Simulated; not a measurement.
# The complex Tl_Li-Te_F in LiF (Fm-3m) at charge +1, part 2 of 2

How does the lattice of LiF (Fm-3m) respond to Tl_Li-Te_F at charge +1, and which states lie at the filling edge? The model is a cell of 54 host atoms with 1 Li and 1 F taken out and 1 Tl and 1 Te put in.

Plane-wave PAW DFT, PBEsol; relaxation and single points of a defect supercell at fixed charge in a uniform background.

So far: The structure; Relaxing the atoms, PBEsol.

## Step 3: Levels and charges at this geometry

Level of this step: plane-wave PAW DFT, PBEsol; single point of a charged defect supercell on the structure relaxed with PBEsol; PAW set soft_1.

Defect states can disperse in a cell of this size, so the energy is taken again at a 2×2×2 shifted mesh, on the relaxed structure. This run also reports how far each state near the gap is spread.

The sampling is now a 2×2×2 shifted mesh.

The input, qp1.point/input.yaml:

```yaml
crystal:
  checkpoint: "../qp1.relax.run"
  host: checkpoint
total_charge: 1
basis:
  ecutwfc: 420
  xc_grid: 2
hamiltonian:
  xc: pbesol
  pseudopotentials: { kind: paw, paw: { folder: soft_1 }, xc_functional: pbe }
kpoints:
  mp_grid: { grid: [2, 2, 2], shift: [0.5, 0.5, 0.5] }
scf:
  occupations: { method: fermi_dirac, width: 0.01 }
  max_iter: 100
output:
  forces: true
  eigenvalues: true
  charged_corrections:
    epsilon: 2.09
    static_epsilon: 9.46
    defect_position: [0.583333, 0.583333, 0.416667]
  eigenstates: { localisation: true }
  populations: true
  band_densities: [{ bands: [v1, v1] }, { bands: [c1, c1] }]
  write_density: true
  write_potential: true
  volumetric_format: npy
checkpoint:
  read: "../qp1.relax.run"
  write: "../qp1.point.run"
  compress: false
  write_wavefunctions: false
  write_every: 100000
```

Launch:

```sh
$ dft run input.yaml --threads 4 --pin off --max-ram 7536MiB --backend cpu --events-out ev --progress --plain --runs-dir out
```

Numbers of over 12 decimals in the logs are rounded to 6 here.

Log:

```text
[...]
crystal.checkpoint: the structure is that of <dir>, a `relax` run, at its step 16: its result, under pbesol at a charge of 1 e; 54 atoms read, 0 with a starting moment; crystal.structure_sha256 for this input is
[...]
Crystal: 54 atoms, lattice volume = 434.138 Å³
Basis set: ecut = 420 eV, 8441 PW (Γ), exchange–correlation on 120×120×120 points (8 copies of the dense FFT grid, shifted against one another)
Bands: 198, of which v1, the nominal top of the filled ones, is band 144 counted from 1 (143 counted from 0)
Symmetry: 1 space group operations
[...]
k-points: 4 of 8 (time reversal used)
[...]
iter 1 solved again at ethr=1.91e-6 eV; its pass at ethr=3.10e-3 eV (dr2=5.51e-3 eV) is discarded
[...]
SCF iter   6: F=-44365.814146 eV  HF=-44365.814146 eV  |F-HF|=1.25e-8  |Δ(HF+E_count)|=   3.85e-8  Δρ=1.79e-6  dr2=1.88e-8  ethr=3.47e-11  ⟨swp⟩=23.0  Hψ=7404  notcnv=0
SCF 1 converged in 6 iterations: F = -44365.814146 eV  dr2 = 1.88e-8
[...]
SCF converged after 6 iterations
Free energy (F): -44365.814146 eV
[...]
Internal energy: -44365.814146 eV  (E = F + TS)
E sigma→0 (E₀):  -44365.814146 eV
Fermi energy:    7.167336 eV
[...]
--- Forces (eV/Å), atoms counted from 1 ---
  atom   1  Li     0.00193146     0.00979290     0.01602865
  atom   2  F     -0.00026528    -0.01392068    -0.00670034
  [... 23 atoms left out ...]
  atom  26  F     -0.01014435    -0.01610216    -0.00371205
  [... 1 atom left out ...]
  atom  28  Te    -0.03202320    -0.09233090    -0.07837218
  [... 3 atoms left out ...]
  atom  32  F      0.01194543     0.02843117     0.16845936
  atom  33  Li     0.00500033     0.02604067    -0.00055191
  atom  34  F     -0.01925553     0.00075024    -0.00084343
  atom  35  Li     0.00525866     0.00717605     0.00673470
  [... 8 atoms left out ...]
  atom  44  F      0.02611450     0.03979079     0.07870154
  atom  45  Li     0.01659701     0.00237716    -0.00651528
  atom  46  F     -0.00323852    -0.04316528     0.00112021
  [... 4 atoms left out ...]
  atom  51  Tl    -0.00244705    -0.02184499    -0.08014514
  [... 3 atoms left out ...]
  max |Σ_I F_I| component: 7.31e-5 eV/Å
--- Charged-cell corrections in eV (Makov–Payne, q = +1.000 e, ε = 2.090 of the electrons, 9.460 with the ions) ---
[...]
E_corr1          = +1.314032  (monopole, q²α_M/2εL)
  F Makov-Payne    = n/a  (the rows are of the electrons' constant alone; dft place-levels tells what screens the charge)
[...]
--- Band table (eV) ---
[...]
[... further k-points left out ...]
--- Löwdin populations: 54 sites ---
  site symbol       q [e]
     0     Li      2.2135
     1      F      7.7174
  [... 23 atoms left out ...]
    25      F      7.7146
  [... 1 atom left out ...]
    27     Te     16.0895
  [... 3 atoms left out ...]
    31      F      7.6164
    32     Li      2.2243
    33      F      7.6450
    34     Li      2.2437
  [... 8 atoms left out ...]
    43      F      7.6391
    44     Li      2.2439
    45      F      7.6689
  [... 4 atoms left out ...]
    50     Tl     12.5304
  [... 3 atoms left out ...]
  spilling = 0.005663 (of n_electrons = 288.000000)
--- Band densities, each state counted as filled ---
  window                                       electrons  max residual (eV)  cut levels
  bands: [v1, v1]                               2.000000             2.7e-9           0
  bands: [c1, c1]                               2.000000             3.6e-4           0
```

It took 32 s on 4 threads of Arm Neoverse V1, shared host; peak memory 1.9 GiB; 2 min of CPU time.

The column dr2 measures how far the density is from self-consistency, as an energy; F and HF (Harris–Foulkes) agree once it is small.

Under PBEsol at a 2×2×2 shifted mesh the largest force component on this structure is 0.17 eV/Å, so it isn't at rest in these settings.

States next to the filling edge at the first k-point, on the run's own zero (eigenstates.tsv). The participation number counts the atoms that a state is spread over, of 54; bands count from 0.

| spin | band | energy (eV) | occupation | participation | largest share on | share |
| --- | --- | --- | --- | --- | --- | --- |
| both | 138 | 2.517 | 2.00 | 10.2 | F30 | 0.20 |
| both | 139 | 2.534 | 2.00 | 12.0 | F40 | 0.22 |
| both | 140 | 2.600 | 2.00 | 5.6 | F40 | 0.33 |
| both | 141 | 4.745 | 2.00 | 8.2 | Tl51 | 0.23 |
| both | 142 | 5.858 | 2.00 | 4.0 | Te28 | 0.48 |
| both | 143 | 6.251 | 2.00 | 4.0 | Te28 | 0.47 |
| both | 144 | 8.083 | 0.00 | 6.9 | Te28 | 0.25 |
| both | 145 | 11.136 | 0.00 | 11.7 | Tl51 | 0.24 |
| both | 146 | 11.210 | 0.00 | 10.9 | Tl51 | 0.25 |
| both | 147 | 12.448 | 0.00 | 48.4 | F6 | 0.03 |
| both | 148 | 13.053 | 0.00 | 39.3 | Te28 | 0.05 |

Under PBEsol at the first k-point of a 2×2×2 shifted mesh, the highest filled state is spread over 4 of 54 atoms, and the lowest empty one, 1.83 eV above it, is spread over 7 of 54 atoms.

Löwdin populations of the atoms near the centre, and their excess over far atoms of the same element, which can also hold differences between inequivalent host sites (the log counts sites from 0):

| atom | distance from the centre (Å) | electrons | excess |
| --- | --- | --- | --- |
| Tl51 | 1.16 | 12.530 | - |
| Te28 | 1.41 | 16.089 | - |
| Li33 | 2.32 | 2.224 | 0.009 |
| Li35 | 2.50 | 2.244 | 0.028 |
| F32 | 2.50 | 7.616 | -0.097 |
| F34 | 2.52 | 7.645 | -0.069 |
| Li45 | 2.52 | 2.244 | 0.028 |
| F44 | 2.55 | 7.639 | -0.075 |

Smooth density of the highest filled band in the bc plane at fractional x = 0.583, through the centre, with atoms of Te and Li within 0.45 Å of it.

Ten steps, logarithmic in the rise over the least value, from '_' (-0.01 Å⁻³) to '@' (0.26 Å⁻³), each cell a mean:
```
------------------------------------------------
----------------------====----------------------
------------------------------------------------
------------------------------------------------
------------------------------------------------
------------------------------------------------
----------======--========----------------------
--------==++****==--++++++====------------------
--------==**####**__::****++====----------------
--------==**%%%%%%%%**==****++==----------------
----------++##@@@@@@%%--++****++==--------------
----------==**%%@@@@%%==::++**++==--------------
------------++##%%@@%%**====++++==--------------
------------==++##%%%%##**----==----------------
--------------==++**##****==--------------------
------------------==++++++==--------------------
--------------------========----------====------
----------------------------------------==------
------------------------------------------------
------------------------------------------------
------------------------------------------------
------------------------------------------------
------------------------------------------------
------------------------------------------------
```
Columns run along b (8.5 Å), rows up along c (8.5 Å). Atoms in or near the plane, at fractional coordinates: Te at (0.42, 0.58), Li at (0.33, 0.04), Li at (0.71, 0.67).

Smooth density of the lowest empty band in the bc plane at fractional x = 0.583, through the centre, with atoms of Te and Li within 0.45 Å of it.

Values in Å⁻³, 13 rows by 16 columns, each cell a mean:
```
0.00 0.00 0.00 0.00 0.00 0.00 0.00 0.00 0.00 0.00 0.00 0.00 0.00 0.00 0.00 0.00
0.00 0.00 0.00 0.00 0.00 0.00 0.00 0.00 0.00 0.00 0.00 0.00 0.00 0.00 0.00 0.00
0.00 0.00 0.00 0.00 0.01 0.01 0.00 0.00 0.00 0.00 0.00 0.00 0.00 0.00 0.00 0.00
0.00 0.00 0.00 0.01 0.05 0.05 0.01 0.00 0.00 0.00 0.00 0.00 0.00 0.00 0.00 0.00
0.00 0.00 0.01 0.03 0.08 0.07 0.01 0.01 0.02 0.01 0.00 0.00 0.00 0.00 0.00 0.00
0.00 0.00 0.00 0.01 0.04 0.03 0.04 0.08 0.08 0.03 0.00 0.00 0.00 0.00 0.00 0.00
0.00 0.00 0.00 0.00 0.00 0.00 0.01 0.09 0.12 0.05 0.00 0.00 0.00 0.00 0.00 0.00
0.00 0.00 0.00 0.00 0.00 0.00 0.01 0.06 0.08 0.02 0.02 0.02 0.02 0.01 0.00 0.00
0.00 0.00 0.00 0.00 0.00 0.00 0.00 0.01 0.02 0.00 0.03 0.04 0.04 0.06 0.03 0.01
0.00 0.00 0.00 0.00 0.00 0.00 0.00 0.00 0.00 0.00 0.01 0.02 0.04 0.08 0.05 0.02
0.00 0.00 0.00 0.00 0.00 0.00 0.00 0.00 0.00 0.00 0.00 0.00 0.01 0.02 0.03 0.02
0.00 0.00 0.00 0.00 0.00 0.00 0.00 0.00 0.00 0.00 0.00 0.00 0.00 0.00 0.00 0.01
0.00 0.00 0.00 0.00 0.00 0.00 0.00 0.00 0.00 0.00 0.00 0.00 0.00 0.00 0.00 0.00
```
Columns run along b (8.5 Å), rows up along c (8.5 Å). Atoms in or near the plane, at fractional coordinates: Te at (0.42, 0.58), Li at (0.33, 0.04), Li at (0.71, 0.67).

Electrostatic potential energy in the bc plane at fractional x = 0.583, through the centre, with atoms of Te and Li within 0.45 Å of it. With pseudopotentials it is smooth inside the atoms' cores, unlike the true potential.

Ten even steps from '_' (-24 eV) to '@' (10 eV), each cell a mean:
```
##====##@@@@@@@@%%%%%%@@@@@@@@%%**++##@@@@@@@@@@
@@####%%@@@@@@@@@@@@%%%%@@@@@@@@%%%%%%@@@@@@@@@@
@@@@%%%%@@@@@@@@@@@@**==##@@@@@@@@@@@@@@@@@@@@@@
@@@@@@@@@@@@@@@@@@@@%%==++@@@@@@@@@@%%**%%@@@@@@
@@@@@@@@@@@@@@@@@@@@@@%%##@@@@@@%%@@%%==**@@@@@@
%%%%@@@@@@@@@@@@@@@@@@@@@@@@@@%%****%%%%##@@@@%%
****%%@@@@@@%%##**##%%@@@@@@@@%%==::==%%@@@@@@%%
**++##@@@@@@##--....++%%@@@@@@%%**::::**@@@@@@%%
%%####%%@@@@**..__::..--%%@@@@@@%%**++##%%@@@@@@
@@%%%%@@@@@@##..::@@##..==%%@@@@@@%%%%%%@@@@@@@@
@@@@@@@@@@@@%%==..##@@==__**@@@@@@@@@@@@@@@@@@@@
@@@@##**@@@@@@%%--..==::__++%%%%@@@@@@%%%%@@@@@@
@@@@**==##@@@@@@%%==..__..++##**##%%%%%%%%@@@@@@
##%%%%####@@@@@@@@%%**++++****--::==##%%@@@@%%%%
====##@@@@@@@@%%%%@@@@%%%%%%**..____::##%%@@@@##
++==**%%@@@@@@%%%%%%@@@@@@@@##--______==%%@@@@%%
%%####%%@@@@@@@@%%%%@@@@@@@@%%**::____::##%%@@@@
@@@@%%@@@@@@@@@@@@@@@@@@@@@@@@%%**--::==##%%@@@@
@@@@%%@@@@@@@@@@@@@@##%%@@@@@@@@%%##**##%%%%@@@@
@@@@++==%%@@@@%%@@@@==::**@@@@@@@@@@%%%%%%@@@@@@
@@@@++::++@@%%**##%%##::==@@@@@@@@@@@@%%@@@@@@@@
%%@@%%****@@%%==--**%%%%##@@%%%%%%%%@@@@@@@@@@%%
**##%%@@@@@@%%++::--##@@@@@@%%**++##%%@@@@@@@@%%
++==**%%@@@@@@%%++==##@@@@@@@@##====##@@@@@@@@%%
```
Columns run along b (8.5 Å; values clipped at the 3rd and 97th percentile), rows up along c (8.5 Å). Atoms in or near the plane, at fractional coordinates: Te at (0.42, 0.58), Li at (0.33, 0.04), Li at (0.71, 0.67).

## Step 4: Outcome

```json
{
 "charge": "+1",
 "total moment": "none, the run has no spin polarisation",
 "energy gained in the first finished relaxation of this state as set up": "11.41 eV, from the randomly displaced start",
 "largest displacement from the ideal sites": "1.38 Å",
 "atoms nearest to the centre": "Tl 1.16, Te 1.41, Li 2.32, Li 2.50, F 2.50, F 2.52, Li 2.52, F 2.55 Å",
 "highest filled state at the first k-point": "spread over 4 of 54 atoms",
 "lowest empty state at the first k-point": "1.83 eV above it, spread over 7 of 54 atoms"
}
```

**Reading.** At charge +1 the cell relaxes by 11.41 eV from its start (a figure that depends in part on that start) in its first finished relaxation; after the last one (PBEsol) atoms stand up to 1.38 Å from the ideal sites; at the first k-point the highest filled state is spread over 4 of 54 atoms and the lowest empty one lies 1.83 eV above it. The energy fell by 11.412 eV from the randomly displaced start; against the sites as typed, Li47 ends farthest off, by 1.38 Å, once the mean shift is taken out. Limits: the images are only 8.5 Å apart; PBEsol makes the gap too small and tends to spread out bound carriers; spin–orbit coupling, which can matter with heavy atoms, is left out; force components of up to 0.17 eV/Å remain in a run at the final settings.

[Logs are printed without paths, hosts, clocks, repeated set-up lines and the standing remarks that a program may print on its own settings, such as how far it seeks lower states.]

[Hosts, paths, dates, database ids (printed as entryN), source tags and the programs' standing remarks are cut or masked in the printed files.]

[A defect's name tells the site on which it was built; relaxed atoms can leave that site.]

[For some hosts the program warned that the k-mesh of the response run may be too coarse for force constants and the static dielectric constant; such warnings are not shown here.]
